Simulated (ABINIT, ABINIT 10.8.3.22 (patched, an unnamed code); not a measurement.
**A GW chain in ABINIT: AlP (P6_3mc)**

Wanted: ground state, empty states, screening and self-energy for AlP (P6_3mc).

Program: ABINIT 10.8.3.22 (patched build). Level of theory: LDA and many-body steps on it, plane waves. Results are calculated unless marked as measured.

**1. The starting structure**

The structure is hexagonal, space group P6_3mc (No. 186). The conventional cell has a = 3.863 Å, b = 3.863 Å, c = 6.341 Å, α = 90.00°, β = 90.00°, γ = 120.00°. Nearest to Al lie 4 P at 2.37 to 2.38 Å. Nearest to P lie 4 Al at 2.37 to 2.38 Å. Farther neighbours are not listed.

The cell and positions are those that the Materials Project relaxed with its own functionals (PBE, PBE+U or r2SCAN), kept fixed. This is not the form that AlP usually takes at ambient conditions.

**2. Ground state**

This step: ABINIT 10.8.3.22 (patched build); DFT, LDA, plane waves, norm-conserving pseudopotentials.

The ground-state density comes first.

run.abi

```
acell 3*1.0 Angstrom
rprim 
  3.863482788917 0.000000000021 0.000000000000
  -1.931741394477 3.345874242275 0.000000000000
  0.000000000000 0.000000000000 6.341443150000
ntypat 2
znucl 13 15
natom 4
typat 1 1 2 2
xred 
  0.333333333333 0.666666666667 0.000069000000
  0.666666666667 0.333333333333 0.500069000000
  0.333333333333 0.666666666667 0.374931000000
  0.666666666667 0.333333333333 0.874931000000
pp_dirpath "pseudos"
pseudos "Al.upf, P.upf"
ecut 18
ngkpt 6 6 4
nshiftk 1
shiftk 0 0 0
kptopt 1
chksymbreak 0
nband 14
occopt 1
tolvrs 1e-10
nstep 60
prtwf 0
optforces 0
optstress 0
indata_prefix "in"
outdata_prefix "out"
tmpdata_prefix "tmp"
```

Command:

```console
abinit run.abi > log
```

Numbers of over 12 decimals in the logs are rounded to 6 here.

Log:

```text
.Version 10.8.3.22 of ABINIT. v10.8.2 released Aug 2026.

 Symmetries : space group P6_3 m c (#186); Bravais hP (primitive hexag.)
================================================================================
 Values of the parameters that define the memory need of the present run
     intxc =       0    ionmov =       0      iscf =       7    lmnmax =       6
     lnmax =       6     mgfft =      48  mpssoang =       3    mqgrid =    3001
     natom =       4  nloc_mem =       1    nspden =       1   nspinor =       1
    nsppol =       1      nsym =      12    n1xccc =    2501    ntypat =       2
    occopt =       1   xclevel =       1
-    mband =          14        mffmem =           1         mkmem =          21
       mpw =        2040          nfft =       43200          nkpt =          21
================================================================================
  Rough estimation (10% accuracy) of disk space for files :
================================================================================

--------------------------------------------------------------------------------
------------- Echo of variables that govern the present computation ------------
--------------------------------------------------------------------------------
 -outvars: echo values of preprocessed input variables --------
            acell      1.8897261259E+00  1.8897261259E+00  1.8897261259E+00 Bohr

      chksymbreak           0
             ecut      1.80000000E+01 Hartree
-          fftalg         112

              ixc       -1012
              kpt      0.00000000E+00  0.00000000E+00  0.00000000E+00
                       1.66666667E-01  0.00000000E+00  0.00000000E+00
                       3.33333333E-01  0.00000000E+00  0.00000000E+00
                       5.00000000E-01  0.00000000E+00  0.00000000E+00
                       1.66666667E-01  1.66666667E-01  0.00000000E+00
                       3.33333333E-01  1.66666667E-01  0.00000000E+00
                       3.33333333E-01  3.33333333E-01  0.00000000E+00
                       0.00000000E+00  0.00000000E+00  2.50000000E-01
                       1.66666667E-01  0.00000000E+00  2.50000000E-01
   [... 10 further rows ...]
                       3.33333333E-01  1.66666667E-01  5.00000000E-01
                       3.33333333E-01  3.33333333E-01  5.00000000E-01
         kptrlatt        6    0    0      0    6    0      0    0    4
          kptrlen      4.38055462E+01
P           mkmem          21
            natom           4
            nband          14
            ngfft          30      30      48
             nkpt          21
            nstep          60
             nsym          12
           ntypat           2
              occ      2.000000  2.000000  2.000000  2.000000  2.000000  2.000000
                       2.000000  2.000000  0.000000  0.000000  0.000000  0.000000
                       0.000000  0.000000
        optforces           0
        optstress           0
            prtwf           0
            rprim      3.8634827889E+00  2.1000000000E-11  0.0000000000E+00
[...]
spgroup         186

           tolvrs      1.00000000E-10

             xred      3.3333333333E-01  6.6666666667E-01  6.9000000000E-05
[...]
znucl       13.00000   15.00000

================================================================================

 chkinp: Checking input parameters for consistency.

================================================================================
== DATASET  1 ==================================================================
-   mpi_nproc: 1, omp_nthreads: -1 (-1 if OMP is not activated)

--- !DatasetInfo
iteration_state: {dtset: 1, }
dimensions: {natom: 4, nkpt: 21, mband: 14, nsppol: 1, nspinor: 1, nspden: 1, mpw: 2040, }
cutoff_energies: {ecut:  18.0, pawecutdg:  -1.0, }
electrons: {nelect:   1.60000000E+01, charge:   0.00000000E+00, occopt:   1.00000000E+00, tsmear:   1.00000000E-02, }

 Real(R)+Recip(G) space primitive vectors, cartesian coordinates (Bohr,Bohr^-1):
 R(1)=  7.3009244  0.0000000  0.0000000  G(1)=  0.1369690  0.0790791  0.0000000
 R(2)= -3.6504622  6.3227860  0.0000000  G(2)=  0.0000000  0.1581581  0.0000000
 R(3)=  0.0000000  0.0000000 11.9835908  G(3)=  0.0000000  0.0000000  0.0834474
 Unit cell volume ucvol=  5.5318870E+02 bohr^3
 Angles (23,13,12)=  9.00000000E+01  9.00000000E+01  1.20000000E+02 degrees

 getcut: wavevector=  0.0000  0.0000  0.0000  ngfft=  30  30  48
         ecut(hartree)=     18.000   => boxcut(ratio)=   2.09726

--- Pseudopotential description ------------------------------------------------
- Al Generated using ONCVPSP code by D. R. Hamann
- 13.00000   3.00000  180309                  znucl, zion, pspdat
12 -1012 2 -1 1854                            pspcod,pspxc,lmax,lloc,mmax
     nproj     2     2     2
  pspatm : epsatm=    0.57439143
         --- l  ekb(1:nproj) -->
[...]
pspatm: atomic psp has been read  and splines computed

- P Generated using ONCVPSP code by D. R. Hamann
- 15.00000   5.00000  180309                  znucl, zion, pspdat
12 -1012 2 -1 1298                            pspcod,pspxc,lmax,lloc,mmax
     nproj     2     2     2
  pspatm : epsatm=    7.03163270
         --- l  ekb(1:nproj) -->
[...]
pspatm: atomic psp has been read  and splines computed

   2.43392772E+02                                ecore*ucvol(ha*bohr**3)
--------------------------------------------------------------------------------

_setup2: Arith. and geom. avg. npw (full set) are    2017.549    2017.524

================================================================================

--- !BeginCycle
iteration_state: {dtset: 1, }
solver: {iscf: 7, nstep: 60, nline: 4, wfoptalg: 0, }
tolerances: {tolvrs: 1.00E-10, }

     iter   Etot(hartree)      deltaE(h)  residm     vres2
 ETOT  1  -18.689663703246    -1.869E+01 3.163E-02 6.203E+01
 ETOT  2  -18.721524742044    -3.186E-02 3.513E-03 3.530E+00
 ETOT  3  -18.723003949257    -1.479E-03 1.949E-03 7.741E-02
 ETOT  4  -18.723018159561    -1.421E-05 1.001E-03 2.440E-03
 ETOT  5  -18.723018478810    -3.192E-07 3.430E-04 1.858E-05
 ETOT  6  -18.723018482142    -3.331E-09 2.347E-04 7.434E-07
 ETOT  7  -18.723018482305    -1.635E-10 1.176E-04 2.797E-08
 ETOT  8  -18.723018482310    -5.276E-12 7.467E-05 2.877E-10
 ETOT  9  -18.723018482310     5.684E-14 5.698E-05 5.406E-12

 At SCF step    9       vres2   =  5.41E-12 < tolvrs=  1.00E-10 =>converged.

--- !ResultsGS
iteration_state: {dtset: 1, }
comment   : Summary of ground state results
lattice_vectors:
- [  7.3009244,   0.0000000,   0.0000000, ]
- [ -3.6504622,   6.3227860,   0.0000000, ]
- [  0.0000000,   0.0000000,  11.9835908, ]
lattice_lengths: [   7.30092,    7.30092,   11.98359, ]
lattice_angles: [ 90.000,  90.000, 120.000, ] # degrees, (23, 13, 12)
lattice_volume:   5.5318870E+02
convergence: {deltae:  5.684E-14, res2:  5.406E-12, residm:  5.698E-05, diffor:  0.000E+00, }
etotal    :  -1.87230185E+01
entropy   :   0.00000000E+00
fermie    :   1.51598032E-01
cartesian_stress_tensor: null
pressure_GPa: null
xred      :
- [  3.3333E-01,   6.6667E-01,   6.9000E-05, Al]
- [  6.6667E-01,   3.3333E-01,   5.0007E-01, Al]
- [  3.3333E-01,   6.6667E-01,   3.7493E-01,  P]
- [  6.6667E-01,   3.3333E-01,   8.7493E-01,  P]
cartesian_forces: null
force_length_stats: {min: null, max: null, mean: null, }

 Integrated electronic density in atomic spheres:
 ------------------------------------------------
 Atom  Sphere_radius  Integrated_density
[...]
4        2.00000          2.86935543
================================================================================

 ----iterations are completed or convergence reached----

 Mean square residual over all n,k,spin=   56.690E-08; max=  56.981E-06
 reduced coordinates (array xred) for    4 atoms
       0.333333333333      0.666666666667      0.000069000000
       0.666666666667      0.333333333333      0.500069000000
       0.333333333333      0.666666666667      0.374931000000
       0.666666666667      0.333333333333      0.874931000000
 rms dE/dt=  0.0000E+00; max dE/dt=  0.0000E+00; dE/dt below (all hartree)
    1       0.000000000000      0.000000000000      0.000000000000
    2       0.000000000000      0.000000000000      0.000000000000
    3       0.000000000000      0.000000000000      0.000000000000
    4       0.000000000000      0.000000000000      0.000000000000

 cartesian coordinates (angstrom) at end:
    1     -1.233e-11     2.230583     0.00043756
    2      1.931741     1.115291     3.171159
    3     -1.233e-11     2.230583     2.377604
    4      1.931741     1.115291     5.548325
 length scales=  1.889726125908  1.889726125908  1.889726125908 bohr
              =  1.000000000000  1.000000000000  1.000000000000 angstroms
 prteigrs : about to open file out_EIG
 Fermi (or HOMO) energy (hartree) =   0.15160   Average Vxc (hartree)=  -0.33886
 Eigenvalues (hartree) for nkpt=  21  k points:
 kpt#   1, nband= 14, wtk=  0.00694, kpt=  0.0000  0.0000  0.0000 (reduced coord)
  -0.27416   -0.21250   -0.05647    0.11733    0.11733    0.14737    0.15160    0.15160
   0.23453    0.26361    0.30418    0.30418    0.32185    0.36178
 prteigrs : prtvol=0 or 1, do not print more k-points.

--- !EnergyTerms
iteration_state     : {dtset: 1, }
comment             : Components of total free energy in Hartree
kinetic             :  6.78105737473585E+00
hartree             :  1.86523138594585E+00
xc                  : -6.33473146079990E+00
Ewald energy        : -1.73758656400517E+01
psp_core            :  4.39981459546920E-01
local_psp           : -7.09670090191258E+00
non_local_psp       :  2.99800930022521E+00
total_energy        : -1.87230184823103E+01
total_energy_eV     : -5.09479287612786E+02
band_energy         : -2.48497237168462E-01

== END DATASET(S) ==============================================================
================================================================================

 -outvars: echo values of variables after computation  --------
           etotal     -1.8723018482E+01
            nband          14
             nkpt          21
          spgroup         186
 [... the other variables as echoed above ...]

 Calculation completed.
```

Elapsed: 17 s, on 1 MPI rank of Arm Neoverse V1, shared host; peak memory 0.07 GiB.

This step gave:

| Property | Result |
| --- | --- |
| total energy | -509.4793 eV |
| gap | 1.808 eV |
| k of the valence top | 0, 0, 0 |
| k of the conduction bottom | 0.5, 0, 0 |
| least direct gap | 2.257 eV |

The gap is indirect, with the least direct gap 0.45 eV higher.

(Part 1 of 3 ends here.)

[Paths, hosts, dates, memory and timing lines, banners, echoed tables and standing remarks are left out of the program output.]

[Logs are printed without paths, hosts, clocks, repeated set-up lines and the standing remarks that a program may print on its own settings, such as how far it seeks lower states.]

[Runs of the session that timed out or met a known fault of the program may be left out.]

[Hosts, paths, dates, database ids (printed as entryN), source tags and the programs' standing remarks are cut or masked in the printed files.]

[G0W0 gaps are taken among the corrected bands and points alone; a level outside them can change the order at an edge.]

[Where the unnamed code stands beside ABINIT at settings called matched, ABINIT's density can come from a denser mesh and the files from another edition; pairs whose starting gaps differed by over 0.03 eV were left out, so agreement reads better than it is.]
